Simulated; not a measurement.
## vanadium_Si in SiC (F-43m), charge 0

Aim: the structure, spin and electronic states of vanadium_Si in SiC (F-43m) with charge 0. The model is a cell of 64 host atoms with 1 Si taken out and 1 V put in.

Method: plane-wave PAW DFT, PBE; relaxation and single points of a defect supercell.

## 1. Starting point

The cell holds 64 atoms: 31 Si, 32 C and 1 V. Its edges and angles: a = 8.759 Å, b = 8.759 Å, c = 8.759 Å, α = 90.0°, β = 90.0°, γ = 90.0°. It derives from SiC (space group F-43m). Nearest the centre at fractional (0.500, 0.500, 0.500): V57 at 0.00 Å, C8 at 1.90 Å, C46 at 1.90 Å, C31 at 1.90 Å, C53 at 1.90 Å, Si58 at 3.10 Å, Si60 at 3.10 Å, Si59 at 3.10 Å.

Screening for the image-charge correction: ε∞ = 7.00, ε0 = 10.39, computed on the host (DFPT, PBE).

The cell's shortest repeat is 8.8 Å.

Spin is on, and the cell's moment is fixed at 1 μB.

## 2. Relaxation, PBE

Random displacements of about 0.05 Å break the site symmetry at the start, so that the relaxation can reach a distorted minimum if there is one. Forces are taken at the zone centre alone. The electron count is odd, so at least one spin is unpaired; this run locks the moment at 1 μB.

Contents of q0_M1.relax_smeared/input.yaml:

```yaml
crystal:
  lattice:
    - [8.75946076, 0.0, 0.0]
    - [0.0, 0.0, -8.75946076]
    - [0.0, 8.75946076, 0.0]
  atoms:
    - { symbol: Si, position: [0.0, 0.0, 0.0] }
    - { symbol: Si, position: [0.0, 0.25, 0.25] }
    - { symbol: Si, position: [0.25, 0.0, 0.25] }
    - { symbol: Si, position: [0.25, 0.25, 0.0] }
    - { symbol: C, position: [0.125, 0.125, 0.375] }
    - { symbol: C, position: [0.125, 0.375, 0.125] }
    - { symbol: C, position: [0.375, 0.125, 0.125] }
    - { symbol: C, position: [0.375, 0.375, 0.375] }
    - { symbol: Si, position: [0.0, 0.0, 0.5] }
    - { symbol: Si, position: [0.0, 0.25, 0.75] }
    - { symbol: Si, position: [0.25, 0.0, 0.75] }
    - { symbol: Si, position: [0.25, 0.25, 0.5] }
    - { symbol: C, position: [0.125, 0.125, 0.875] }
    - { symbol: C, position: [0.125, 0.375, 0.625] }
    - { symbol: C, position: [0.375, 0.125, 0.625] }
    - { symbol: C, position: [0.375, 0.375, 0.875] }
    - { symbol: Si, position: [0.0, 0.5, 0.0] }
    - { symbol: Si, position: [0.0, 0.75, 0.25] }
    - { symbol: Si, position: [0.25, 0.5, 0.25] }
    - { symbol: Si, position: [0.25, 0.75, 0.0] }
    - { symbol: C, position: [0.125, 0.625, 0.375] }
    - { symbol: C, position: [0.125, 0.875, 0.125] }
    - { symbol: C, position: [0.375, 0.625, 0.125] }
    - { symbol: C, position: [0.375, 0.875, 0.375] }
    - { symbol: Si, position: [0.0, 0.5, 0.5] }
    - { symbol: Si, position: [0.0, 0.75, 0.75] }
    - { symbol: Si, position: [0.25, 0.5, 0.75] }
    - { symbol: Si, position: [0.25, 0.75, 0.5] }
    - { symbol: C, position: [0.125, 0.625, 0.875] }
    - { symbol: C, position: [0.125, 0.875, 0.625] }
    - { symbol: C, position: [0.375, 0.625, 0.625] }
    - { symbol: C, position: [0.375, 0.875, 0.875] }
    - { symbol: Si, position: [0.5, 0.0, 0.0] }
    - { symbol: Si, position: [0.5, 0.25, 0.25] }
    - { symbol: Si, position: [0.75, 0.0, 0.25] }
    - { symbol: Si, position: [0.75, 0.25, 0.0] }
    - { symbol: C, position: [0.625, 0.125, 0.375] }
    - { symbol: C, position: [0.625, 0.375, 0.125] }
    - { symbol: C, position: [0.875, 0.125, 0.125] }
    - { symbol: C, position: [0.875, 0.375, 0.375] }
    - { symbol: Si, position: [0.5, 0.0, 0.5] }
    - { symbol: Si, position: [0.5, 0.25, 0.75] }
    - { symbol: Si, position: [0.75, 0.0, 0.75] }
    - { symbol: Si, position: [0.75, 0.25, 0.5] }
    - { symbol: C, position: [0.625, 0.125, 0.875] }
    - { symbol: C, position: [0.625, 0.375, 0.625] }
    - { symbol: C, position: [0.875, 0.125, 0.625] }
    - { symbol: C, position: [0.875, 0.375, 0.875] }
    - { symbol: Si, position: [0.5, 0.5, 0.0] }
    - { symbol: Si, position: [0.5, 0.75, 0.25] }
    - { symbol: Si, position: [0.75, 0.5, 0.25] }
    - { symbol: Si, position: [0.75, 0.75, 0.0] }
    - { symbol: C, position: [0.625, 0.625, 0.375] }
    - { symbol: C, position: [0.625, 0.875, 0.125] }
    - { symbol: C, position: [0.875, 0.625, 0.125] }
    - { symbol: C, position: [0.875, 0.875, 0.375] }
    - { symbol: V, position: [0.5, 0.5, 0.5], spin: 1.0 }
    - { symbol: Si, position: [0.5, 0.75, 0.75] }
    - { symbol: Si, position: [0.75, 0.5, 0.75] }
    - { symbol: Si, position: [0.75, 0.75, 0.5] }
    - { symbol: C, position: [0.625, 0.625, 0.875] }
    - { symbol: C, position: [0.625, 0.875, 0.625] }
    - { symbol: C, position: [0.875, 0.625, 0.625] }
    - { symbol: C, position: [0.875, 0.875, 0.875] }
  host:
    repeats: [2, 2, 2]
    atoms:
      - { symbol: Si, position: [0.0, 0.0, 0.0] }
      - { symbol: Si, position: [0.0, 0.5, 0.5] }
      # ... 6 more atoms of the perfect host
basis:
  ecutwfc: 420
  xc_grid: 2
hamiltonian:
  xc: pbe
kpoints:
  mp_grid: { grid: [1, 1, 1] }
magnetization:
  spin_polarized: true
  initial_magnetization: 1
  spin_locking: { lock_magnetization: hard }
scf:
  occupations: { method: fermi_dirac, width: 0.01 }
  max_iter: 60
output:
  forces: true
  charged_corrections:
    epsilon: 7.0
    static_epsilon: 10.39
    defect_position: [0.5, 0.5, 0.5]
relax:
  f_tol: 0.01
  max_steps: 80
  random_displacement: { amplitude: 0.05, seed: 8372 }
checkpoint:
  write: "../q0_M1.relax_smeared.run"
  compress: false
  write_wavefunctions: true
  write_every: 100000
```

The run is started by

```
dft run input.yaml --threads 4 --pin off --max-ram 9420MiB --backend cpu --events-out ev --progress --plain --runs-dir out
```

Numbers of over 12 decimals in the logs are rounded to 6 here.

Output:

```text
[... repeated set-up lines and file paths are left out, and long positions are rounded to six places ...]
Engine: dft, aarch64-unknown-linux-gnu
Pseudopotentials: kind: paw
Pseudopotential: Si, paw, valence charge 4, recommended cutoff 420 eV (normal), Si.paw
Pseudopotential: C, paw, valence charge 4, recommended cutoff 420 eV (normal), C.paw
Pseudopotential: V, paw, valence charge 13, recommended cutoff 420 eV (normal), V.paw
Functional definition: PBE
  parameter kappa = 0.804
  parameter beta = 0.066725
  exchange = pbe_x(kappa = kappa, mu = beta*pi^2/3)
  correlation = pbe_c(beta = beta)
Crystal: 64 atoms, lattice volume = 672.097 Å³
Basis set: ecut = 420 eV, 13205 PW (Γ), exchange–correlation on 120×120×120 points (8 copies of the dense FFT grid, shifted against one another)
Bands: 197, of which v1, the nominal top of the filled ones, is band 133 counted from 1 (132 counted from 0)
Symmetry: 1 space group operations
k-points: 1
Non-local potential: Si, projectors of the file, l = 0: 2, l = 1: 2, l = 2: 2
Non-local potential: C, projectors of the file, l = 0: 2, l = 1: 2, l = 2: 1
Non-local potential: V, projectors of the file, l = 0: 3, l = 1: 2, l = 2: 3, l = 3: 1
PAW form: soft (Blöchl's): semilocal exchange-correlation on the pseudo side does not see the compensation charge
PAW one-centre angular grid: Si, 110 points (default); XC on 64 Gauss nodes
PAW one-centre angular grid: C, 110 points (default); XC on 64 Gauss nodes
PAW one-centre angular grid: V, 590 points (default); XC on 64 Gauss nodes
Initial density: superposition of atomic densities (chi_scale 0.1, normalization cell, long waves kept (reshape's long-wave potential 0.22 eV rms))
Starting moments: Σ|m| = 1 μB on 1 of 64 sites
Initial wavefunctions: pseudopotential atomic-orbital guess
Functional: x = pbe(κ = 0.804, μ = 0.219515), c = pbe(β = 0.066725)
SCF iter   1: F=—  HF=-30716.953830 eV  |F-HF|=—  |Δ(HF+E_count)|=         —  Δρ=7.63e-2 (↑7.60e-2 ↓7.63e-2)  dr2=1.97e2  dr2_m=6.50e-2  M=1.000 μB ∫|m|=1.109 μB  β_m=0.30  ethr=3.10e-3  ⟨swp⟩=6.0  Hψ=1783  notcnv=0  defer=29
preconditioner: auto → Kerker (q_TF=auto, 2.336 Å⁻¹)  [metal: Δε(μ)=0.012 eV  Ē_g=12.425 eV  σ=0.010 eV  W_gap=0.29  n_scr=146 (ndim 8)  ℏωp=23.0 eV  f_vac=0.000  D(μ)=45.85/eV (n_scr^D=460)]
spin=Collinear: Kerker preconditioning applied to the charge; magnetization (m = ρ↑ − ρ↓) channel mixes plain (no charge-response kernel on spin).
SCF iter   2: F=—  HF=-30680.157944 eV  |F-HF|=—  |Δ(HF+E_count)|=    3.68e1  Δρ=4.73e-2 (↑4.71e-2 ↓4.73e-2)  dr2=7.90e1  dr2_m=4.27e-2  M=1.000 μB ∫|m|=1.148 μB  β_m=0.53  ethr=3.10e-3  ⟨swp⟩=3.0  Hψ=730  notcnv=0  defer=114
SCF iter   3: F=—  HF=-30658.595571 eV  |F-HF|=—  |Δ(HF+E_count)|=    2.16e1  Δρ=1.18e-2 (↑1.18e-2 ↓1.17e-2)  dr2=5.04e0  dr2_m=1.27e-2  M=1.000 μB ∫|m|=1.229 μB  β_m=0.75  ethr=3.10e-3  ⟨swp⟩=4.0  Hψ=692  notcnv=0  defer=114
SCF iter   4: F=—  HF=-30657.997477 eV  |F-HF|=—  |Δ(HF+E_count)|=   5.98e-1  Δρ=3.15e-3 (↑2.98e-3 ↓3.15e-3)  dr2=5.64e-1  dr2_m=5.31e-3  M=1.000 μB ∫|m|=1.301 μB  β_m=0.78  ethr=1.90e-3  ⟨swp⟩=2.5  Hψ=597  notcnv=0  defer=117
SCF iter   5: F=—  HF=-30657.974553 eV  |F-HF|=—  |Δ(HF+E_count)|=   2.29e-2  Δρ=6.06e-3 (↑6.06e-3 ↓1.22e-3)  dr2=3.54e-1  dr2_m=4.84e-2  M=1.000 μB ∫|m|=1.340 μB  β_m=0.89  ethr=2.13e-4  ⟨swp⟩=4.0  Hψ=731  notcnv=0  defer=111
SCF iter   6: F=—  HF=-30658.084143 eV  |F-HF|=—  |Δ(HF+E_count)|=   1.10e-1  Δρ=4.50e-3 (↑4.50e-3 ↓5.83e-4)  dr2=1.81e-1  dr2_m=3.25e-2  M=1.000 μB ∫|m|=1.355 μB  β_m=0.94  ethr=1.34e-4  ⟨swp⟩=3.0  Hψ=684  notcnv=0  defer=111
SCF iter   7: F=—  HF=-30658.129460 eV  |F-HF|=—  |Δ(HF+E_count)|=         —  Δρ=2.63e-3 (↑2.63e-3 ↓1.97e-3)  dr2=9.33e-3  dr2_m=2.97e-2  M=1.000 μB ∫|m|=1.243 μB  β_m=0.94  ethr=6.82e-5  ⟨swp⟩=3.0  Hψ=683  notcnv=0  defer=111
Mixer restart at iter 7: flushing history
SCF iter   8: F=—  HF=-30658.130713 eV  |F-HF|=—  |Δ(HF+E_count)|=   1.25e-3  Δρ=1.14e-3 (↑1.14e-3 ↓8.12e-4)  dr2=3.48e-3  dr2_m=4.96e-3  M=1.000 μB ∫|m|=1.224 μB  β_m=0.97  ethr=3.52e-6  ⟨swp⟩=2.5  Hψ=709  notcnv=0  defer=111
SCF iter   9: F=—  HF=-30658.133697 eV  |F-HF|=—  |Δ(HF+E_count)|=   2.98e-3  Δρ=8.17e-4 (↑8.17e-4 ↓3.34e-4)  dr2=4.75e-3  dr2_m=1.38e-3  M=1.000 μB ∫|m|=1.212 μB  β_m=0.90  ethr=1.31e-6  ⟨swp⟩=2.5  Hψ=678  notcnv=0  defer=111
SCF iter  10: F=—  HF=-30658.133204 eV  |F-HF|=—  |Δ(HF+E_count)|=   4.94e-4  Δρ=2.94e-4 (↑2.94e-4 ↓1.02e-4)  dr2=1.20e-3  dr2_m=8.34e-5  M=1.000 μB ∫|m|=1.214 μB  β_m=0.85  ethr=1.31e-6  ⟨swp⟩=2.5  Hψ=680  notcnv=0  defer=111
SCF iter  11: F=—  HF=-30658.133359 eV  |F-HF|=—  |Δ(HF+E_count)|=   1.55e-4  Δρ=1.77e-4 (↑1.77e-4 ↓4.89e-5)  dr2=1.88e-4  dr2_m=6.02e-5  M=1.000 μB ∫|m|=1.211 μB  β_m=0.90  ethr=4.53e-7  ⟨swp⟩=2.0  Hψ=671  notcnv=0  defer=111
SCF iter  12: F=—  HF=-30658.133423 eV  |F-HF|=—  |Δ(HF+E_count)|=   6.39e-5  Δρ=5.10e-5 (↑5.10e-5 ↓2.79e-5)  dr2=2.58e-5  dr2_m=3.43e-6  M=1.000 μB ∫|m|=1.212 μB  β_m=0.88  ethr=7.09e-8  ⟨swp⟩=2.0  Hψ=671  notcnv=0  defer=111
SCF iter  13: F=—  HF=-30658.133429 eV  |F-HF|=—  |Δ(HF+E_count)|=   6.42e-6  Δρ=3.02e-5 (↑3.02e-5 ↓9.31e-6)  dr2=9.79e-6  dr2_m=1.45e-6  M=1.000 μB ∫|m|=1.211 μB  β_m=0.83  ethr=9.75e-9  ⟨swp⟩=2.0  Hψ=661  notcnv=0  defer=111
SCF iter  14: F=—  HF=-30658.133431 eV  |F-HF|=—  |Δ(HF+E_count)|=   1.68e-6  Δρ=2.71e-5 (↑2.71e-5 ↓3.38e-6)  dr2=8.07e-6  dr2_m=1.05e-6  M=1.000 μB ∫|m|=1.211 μB  β_m=0.92  ethr=3.69e-9  ⟨swp⟩=2.0  Hψ=644  notcnv=0  defer=111
SCF iter  15: F=—  HF=-30658.133431 eV  |F-HF|=—  |Δ(HF+E_count)|=   5.09e-8  Δρ=4.57e-6 (↑4.57e-6 ↓1.77e-6)  dr2=2.63e-7  dr2_m=2.12e-8  M=1.000 μB ∫|m|=1.211 μB  β_m=0.84  ethr=3.05e-9  ⟨swp⟩=2.0  Hψ=647  notcnv=0  defer=111
SCF iter  16: F=—  HF=-30658.133431 eV  |F-HF|=—  |Δ(HF+E_count)|=   2.07e-8  Δρ=6.58e-6 (↑6.58e-6 ↓2.52e-6)  dr2=9.43e-7  dr2_m=3.02e-8  M=1.000 μB ∫|m|=1.211 μB  β_m=0.85  ethr=9.94e-11  ⟨swp⟩=1.0  Hψ=1063  notcnv=0
SCF iter  17: F=-30658.133431 eV  HF=-30658.133431 eV  |F-HF|=1.37e-7  |Δ(HF+E_count)|=   3.54e-8  Δρ=2.61e-6 (↑2.61e-6 ↓9.62e-7)  dr2=1.50e-7  dr2_m=4.88e-9  M=1.000 μB ∫|m|=1.211 μB  ethr=9.94e-11  ⟨swp⟩=2.0  Hψ=655  notcnv=0
SCF 1 converged in 17 iterations: F = -30658.133431 eV  dr2 = 1.50e-7
  greatest PAW one-centre occupation: 1.000 electrons in one spin orbital (limit 2), on the V atom at site 56 (counted from 0), in its partial waves of l = 0
relax step   1: F+E_penalty+E_count = -30658.13343074 eV  Δ(F+E_penalty+E_count) = +0.000e0 eV  max|allowed force component| = 1.728e0 eV/Å  Δτ_max = 0.0000 Å  (17 SCF iters, dr2 threshold 2.50e-6 eV, accepted)
[...]
relax step   9: F+E_penalty+E_count = -30660.19954678 eV  Δ(F+E_penalty+E_count) = -1.209e-3 eV  max|allowed force component| = 3.774e-2 eV/Å  Δτ_max = 0.0097 Å  (17 SCF iters, accepted)
relax step  10: F+E_penalty+E_count = -30660.19976164 eV  Δ(F+E_penalty+E_count) = -2.149e-4 eV  max|allowed force component| = 1.757e-2 eV/Å  Δτ_max = 0.0024 Å  (8 SCF iters, dr2 threshold 5.23e-7 eV, accepted)
relax step  11: F+E_penalty+E_count = -30660.19994894 eV  Δ(F+E_penalty+E_count) = -1.873e-4 eV  max|allowed force component| = 1.327e-2 eV/Å  Δτ_max = 0.0049 Å  (10 SCF iters, accepted)
relax step  12: F+E_penalty+E_count = -30660.20001762 eV  Δ(F+E_penalty+E_count) = -6.867e-5 eV  max|allowed force component| = 1.081e-2 eV/Å  Δτ_max = 0.0025 Å  (10 SCF iters, accepted)
SCF iter   1: F=—  HF=-30660.200110 eV  |F-HF|=—  |Δ(HF+E_count)|=         —  Δρ=1.59e-4 (↑1.59e-4 ↓1.05e-4)  dr2=2.27e-4  dr2_m=5.02e-5  M=1.000 μB ∫|m|=1.265 μB  β_m=0.65  ethr=7.92e-7  ⟨swp⟩=4.5  Hψ=995  notcnv=0  defer=104
SCF iter   2: F=—  HF=-30660.200032 eV  |F-HF|=—  |Δ(HF+E_count)|=   7.74e-5  Δρ=8.84e-5 (↑8.84e-5 ↓4.24e-5)  dr2=5.18e-5  dr2_m=1.61e-5  M=1.000 μB ∫|m|=1.265 μB  β_m=0.65  ethr=8.55e-8  ⟨swp⟩=2.0  Hψ=714  notcnv=0  defer=104
SCF iter   3: F=—  HF=-30660.200064 eV  |F-HF|=—  |Δ(HF+E_count)|=   3.16e-5  Δρ=4.76e-5 (↑4.76e-5 ↓1.52e-5)  dr2=1.41e-5  dr2_m=4.39e-6  M=1.000 μB ∫|m|=1.265 μB  β_m=0.82  ethr=1.95e-8  ⟨swp⟩=2.0  Hψ=659  notcnv=0  defer=105
SCF iter   4: F=—  HF=-30660.200076 eV  |F-HF|=—  |Δ(HF+E_count)|=   1.19e-5  Δρ=2.62e-5 (↑2.62e-5 ↓8.31e-6)  dr2=4.31e-6  dr2_m=1.22e-6  M=1.000 μB ∫|m|=1.264 μB  β_m=0.91  ethr=5.33e-9  ⟨swp⟩=2.0  Hψ=661  notcnv=0  defer=108
SCF iter   5: F=—  HF=-30660.200079 eV  |F-HF|=—  |Δ(HF+E_count)|=   3.51e-6  Δρ=1.75e-5 (↑1.75e-5 ↓4.34e-6)  dr2=1.05e-6  dr2_m=5.71e-7  M=1.000 μB ∫|m|=1.264 μB  β_m=0.96  ethr=1.62e-9  ⟨swp⟩=2.0  Hψ=661  notcnv=0  defer=108
SCF iter   6: F=—  HF=-30660.200080 eV  |F-HF|=—  |Δ(HF+E_count)|=   1.15e-6  Δρ=1.35e-5 (↑1.35e-5 ↓2.68e-6)  dr2=5.89e-7  dr2_m=3.28e-7  M=1.000 μB ∫|m|=1.264 μB  β_m=0.98  ethr=3.95e-10  ⟨swp⟩=2.0  Hψ=659  notcnv=0  defer=108
SCF iter   7: F=—  HF=-30660.200082 eV  |F-HF|=—  |Δ(HF+E_count)|=   1.34e-6  Δρ=8.57e-6 (↑8.57e-6 ↓2.03e-6)  dr2=2.71e-7  dr2_m=1.30e-7  M=1.000 μB ∫|m|=1.264 μB  β_m=0.99  ethr=2.22e-10  ⟨swp⟩=2.0  Hψ=659  notcnv=0  defer=108
SCF iter   8: F=—  HF=-30660.200082 eV  |F-HF|=—  |Δ(HF+E_count)|=   8.05e-7  Δρ=1.80e-6 (↑1.80e-6 ↓1.23e-6)  dr2=6.06e-8  dr2_m=4.76e-9  M=1.000 μB ∫|m|=1.264 μB  β_m=0.98  ethr=1.02e-10  ⟨swp⟩=2.5  Hψ=771  notcnv=0  defer=108
SCF iter   9: F=—  HF=-30660.200082 eV  |F-HF|=—  |Δ(HF+E_count)|=   9.16e-9  Δρ=7.17e-7 (↑7.17e-7 ↓5.92e-7)  dr2=1.54e-8  dr2_m=2.99e-10  M=1.000 μB ∫|m|=1.264 μB  β_m=0.92  ethr=2.29e-11  ⟨swp⟩=2.0  Hψ=659  notcnv=0  defer=108
SCF iter  10: F=—  HF=-30660.200083 eV  |F-HF|=—  |Δ(HF+E_count)|=   4.82e-9  Δρ=2.88e-6 (↑2.88e-6 ↓4.55e-7)  dr2=1.34e-7  dr2_m=9.75e-9  M=1.000 μB ∫|m|=1.264 μB  β_m=0.96  ethr=5.83e-12  ⟨swp⟩=2.0  Hψ=658  notcnv=0  defer=108
SCF iter  11: F=-30660.200082 eV  HF=-30660.200082 eV  |F-HF|=1.42e-9  |Δ(HF+E_count)|=   3.94e-9  Δρ=2.92e-7 (↑2.92e-7 ↓9.92e-8)  dr2=1.62e-9  dr2_m=9.42e-11  M=1.000 μB ∫|m|=1.264 μB  ethr=5.83e-12  ⟨swp⟩=1.0  Hψ=928  notcnv=0
SCF 13 converged in 11 iterations: F = -30660.200082 eV  dr2 = 1.62e-9
relax step  13: F+E_penalty+E_count = -30660.20008250 eV  Δ(F+E_penalty+E_count) = -6.488e-5 eV  max|allowed force component| = 5.555e-3 eV/Å  Δτ_max = 0.0027 Å  (11 SCF iters, accepted)
NSCF: frozen V_eff on 1 k-points
the band table was solved once a step of the walk had ended and its energy, with any forces and stress, was formed, with the checks that follow a solve (2013 applications of the Hamiltonian). They found nothing against the state; [...]
SCF converged after 11 iterations
Stability checked in part: among states of this total moment the steps that led to this state did not find it unstable. No probe was made; neither looks for a lower state of another moment (fixed_total_moment; see scf.lower_state_search)
Magnetization: 1.0000 μB (133.0000 up, 132.0000 down)
Absolute magnetization: 1.2668 μB (∫|ρ↑−ρ↓|, with the PAW one-centre terms)
Spin contamination: 0.0087 ħ² per cell (⟨S²⟩ above its minimum at these occupations)
Per-site moments (μB) at R_I (Å): [(0.0011394, 0.780557), (0.00102205, 0.781542), (0.00153586, 0.780333), [... 61 left out ...]
Free energy (F): -30660.200082 eV
Harris-Foulkes:  -30660.200082 eV  (|F-HF|=1.42e-9)
Internal energy: -30660.199575 eV  (E = F + TS)
E sigma→0 (E₀):  -30660.199829 eV
Entropy (-TS):   -0.000507 eV (-0.008 meV/atom)
Fermi energy:    10.709616 (↑ 10.709668, ↓ 10.081578) eV
--- Per-component energies (eV) ---
  E_band       = 667.224259
  E_kinetic    = 4627.117988
  E_local      = -5159.282804  (includes V_loc(G=0)·N_el)
  E_nonlocal   = 1579.195152
  E_hartree    = 1858.208439
  E_xc         = -3441.955069
  E_vxc        = -3606.314149  (∫ρ·V_xc dr)
  E_paw        = -20186.396005  (= ΣΔE_a)
  E_vpaw       = -489.911472  (= ΣTr[D̂ρ^β])
  E_aug_tail   = 0.000644  (compensation charges beyond the density's cutoff)
  E_ewald      = -9937.087920
  E_smearing   = -0.000507  (= −TS)
  E_closure    = -0.000000  (closes the sum)
  Σ components = -30660.200082   (vs F -30660.200082, Δ=0.00e0)
--- Forces (eV/Å), atoms counted from 1 ---
  atom   1  Si    -0.00093581     0.00276748    -0.00009209
  atom   2  Si    -0.00227556    -0.00256891    -0.00212606
  [... 5 atoms left out ...]
  atom   8  C      0.00116104    -0.00052471     0.00110050
  [... 3 atoms left out ...]
  atom  12  Si     0.00209048     0.00125944    -0.00037429
  [... 6 atoms left out ...]
  atom  19  Si     0.00015551    -0.00348060     0.00104321
  [... 7 atoms left out ...]
  atom  27  Si     0.00014354    -0.00384161    -0.00050051
  [... 3 atoms left out ...]
  atom  31  C      0.00166574     0.00550796    -0.00046401
  [... 10 atoms left out ...]
  atom  42  Si    -0.00316728    -0.00008927    -0.00136787
  [... 1 atom left out ...]
  atom  44  Si    -0.00051107     0.00159035    -0.00059291
  [... 1 atom left out ...]
  atom  46  C      0.00366984     0.00035275    -0.00122731
  [... 6 atoms left out ...]
  atom  53  C     -0.00278164    -0.00056644    -0.00220619
  [... 3 atoms left out ...]
  atom  57  V     -0.00233732    -0.00046138     0.00155216
  [... 7 atoms left out ...]
  max |Σ_I F_I| component: 6.26e-6 eV/Å
--- Band table (eV) ---
  k-point 0 ↑: bands = ["-54.3896", "-28.3438", "-28.3208", "-28.1959", [... 189 left out ...] "18.0774", "18.0816", "18.1202", "18.1270"]
  k-point 0 ↓: bands = ["-53.8354", "-28.0460", "-27.7961", "-27.3770", [... 189 left out ...] "18.0991", "18.1066", "18.1473", "18.1523"]
--- Relaxed structure (13 steps of the walk, 10 accepted, 0 SCFs on fresh bases) ---
  F+E_penalty+E_count = -30660.20008250 eV   max|allowed force component| = 5.555e-3 eV/Å
  atoms:
    - { symbol: Si, position: [-0.000346, 0.000467, -0.000305] }
    - { symbol: Si, position: [0.000508, 0.250392, 0.249757] }
    [... 5 atoms left out ...]
    - { symbol: C, position: [0.370852, 0.372861, 0.372183] }
    [... 3 atoms left out ...]
    - { symbol: Si, position: [0.248642, 0.250609, 0.500700] }
    [... 6 atoms left out ...]
    - { symbol: Si, position: [0.248638, 0.501408, 0.250040] }
    [... 7 atoms left out ...]
    - { symbol: Si, position: [0.248583, 0.499511, 0.749979] }
    [... 3 atoms left out ...]
    - { symbol: C, position: [0.370281, 0.628096, 0.627416] }
    [... 10 atoms left out ...]
    - { symbol: Si, position: [0.497851, 0.248655, 0.751628] }
    [... 1 atom left out ...]
    - { symbol: Si, position: [0.751110, 0.248728, 0.497713] }
    [... 1 atom left out ...]
    - { symbol: C, position: [0.628640, 0.369920, 0.630237] }
    [... 6 atoms left out ...]
    - { symbol: C, position: [0.628932, 0.630989, 0.369202] }
    [... 3 atoms left out ...]
    - { symbol: V, position: [0.507145, 0.501037, 0.499913] }
    [... 7 atoms left out ...]
```

It took 2.5 min on 4 threads of Arm Neoverse V1, shared host; peak memory 1.1 GiB.

(Continued in part 2 of 3.)

[Logs are printed without paths, hosts, clocks, repeated set-up lines and the standing remarks that a program may print on its own settings, such as how far it seeks lower states.]

[Hosts, paths, dates, database ids (printed as entryN), source tags and the programs' standing remarks are cut or masked in the printed files.]

[A defect's name tells the site on which it was built; relaxed atoms can leave that site.]

[For some hosts the program warned that the k-mesh of the response run may be too coarse for force constants and the static dielectric constant; such warnings are not shown here.]
